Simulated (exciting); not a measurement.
KClO3, space group R3m, O K edge of atom 3, with 1 Cl at 1.51 Å (terminal, site symmetry m); the tensor is averaged over the atoms equivalent by symmetry. Method: exciting, all-electron LAPW+lo, PBEsol, exchange and screened direct term (singlet BSE), 3×3×3 shifted k points, 36 conduction bands, |G+q| up to 3 bohr⁻¹, full RPA screening with nempty = 65, Lorentzian half width 0.45 eV.

```xyz
5
Lattice="2.9120 1.6812 3.0349 -2.9120 1.6812 3.0349 0.0000 -3.3625 3.0349" Properties=species:S:1:pos:R:3 pbc="T T T"
K     0.0000    0.0000    8.9359
Cl    0.0000    0.0000    4.4534
O     0.0000   -1.3992    5.0208
O    -1.2117    0.6996    5.0208
O     1.2117    0.6996    5.0208
```

Energy from the Kohn–Sham onset, core level to the lowest empty state found on the meshes used; scaled to the maximum of the polarisation mean:

```tsv
E (eV)	curve 1	curve 2
-8.5	0.02	0.02
-8.0	0.03	0.02
-7.5	0.04	0.03
-7.0	0.06	0.04
-6.5	0.09	0.06
-6.0	0.17	0.11
-5.5	0.37	0.24
-5.0	0.97	0.64
-4.5	0.94	0.52
-4.0	0.86	0.32
-3.5	0.62	0.50
-3.0	0.36	0.36
-2.5	0.17	0.16
-2.0	0.11	0.12
-1.5	0.12	0.17
-1.0	0.15	0.20
-0.5	0.16	0.18
0.0	0.18	0.23
0.5	0.18	0.19
1.0	0.16	0.14
1.5	0.21	0.15
2.0	0.29	0.18
2.5	0.26	0.19
3.0	0.29	0.21
3.5	0.21	0.19
4.0	0.14	0.15
4.5	0.16	0.20
5.0	0.22	0.29
5.5	0.22	0.24
6.0	0.17	0.19
6.5	0.14	0.17
7.0	0.12	0.18
7.5	0.12	0.23
8.0	0.11	0.21
8.5	0.10	0.15
9.0	0.09	0.13
9.5	0.10	0.12
10.0	0.10	0.10
10.5	0.09	0.08
11.0	0.09	0.07
11.5	0.11	0.07
12.0	0.12	0.07
12.5	0.12	0.07
13.0	0.12	0.08
13.5	0.13	0.08
14.0	0.13	0.11
14.5	0.13	0.14
15.0	0.12	0.14
15.5	0.12	0.17
16.0	0.12	0.17
16.5	0.11	0.14
17.0	0.11	0.12
17.5	0.11	0.10
18.0	0.10	0.10
18.5	0.10	0.09
19.0	0.10	0.09
```

**Question.** The curves are the diagonal elements of Im ε for ε ∥ c and ⊥ c. Which is which?

Curve 1: ε ⊥ c, maxima -4.8 eV (1.13), 2.0 eV (0.29) and 3.0 eV (0.29); 2 lower ones aren't listed. Curve 2: ε ∥ c, maxima -4.8 eV (0.74), -3.3 eV (0.54) and 5.1 eV (0.29); 5 lower ones aren't listed. A K edge probes the empty p states along ε, which follow the bonds' lengths and directions.

Measured cost of this study's runs, whether or not they are used above (exciting, PBEsol, LAPW, KClO3, 5 atoms, k-mesh 3×3×3), on shared hosts:

| run | empty bands | hardware | runs | wall time |
| --- | --- | --- | --- | --- |
| SCF | – | 2 MPI ranks of Arm Neoverse V1 | 2 | 4.6 to 4.9 min each |
| core-level BSE | 36 | 2 MPI ranks of Arm Neoverse V1 | 1 | 19 min |
| independent-particle core spectrum, from stored matrix elements | 36 | 2 threads of Arm Neoverse V1 | 1 | 1.5 s |
| core-level BSE without the direct term, from stored matrix elements | 36 | 2 threads of Arm Neoverse V1 | 1 | 9 s |
| core-level BSE without exchange, from stored matrix elements | 36 | 2 threads of Arm Neoverse V1 | 1 | 9 s |
| core-level BSE, from stored matrix elements | 36 | 2 threads of Arm Neoverse V1 | 1 | 9 s |
| core-level BSE (altered settings) | 36 | 2 MPI ranks of Arm Neoverse V1 | 2 | 4.2 to 14 min each |
| SCF (altered settings) | – | 2 MPI ranks of Arm Neoverse V1 | 1 | 39 s |

Each time is that of one step. Some steps read the files of earlier runs, which need not all be listed here.

[Banner, clock and machine lines of the logs are left out without a mark of their own.]

[Logs are printed without paths, hosts, clocks, repeated set-up lines and the standing remarks that a program may print on its own settings, such as how far it seeks lower states.]

[Hosts, paths, dates, database ids (printed as entryN), source tags and the programs' standing remarks are cut or masked in the printed files.]
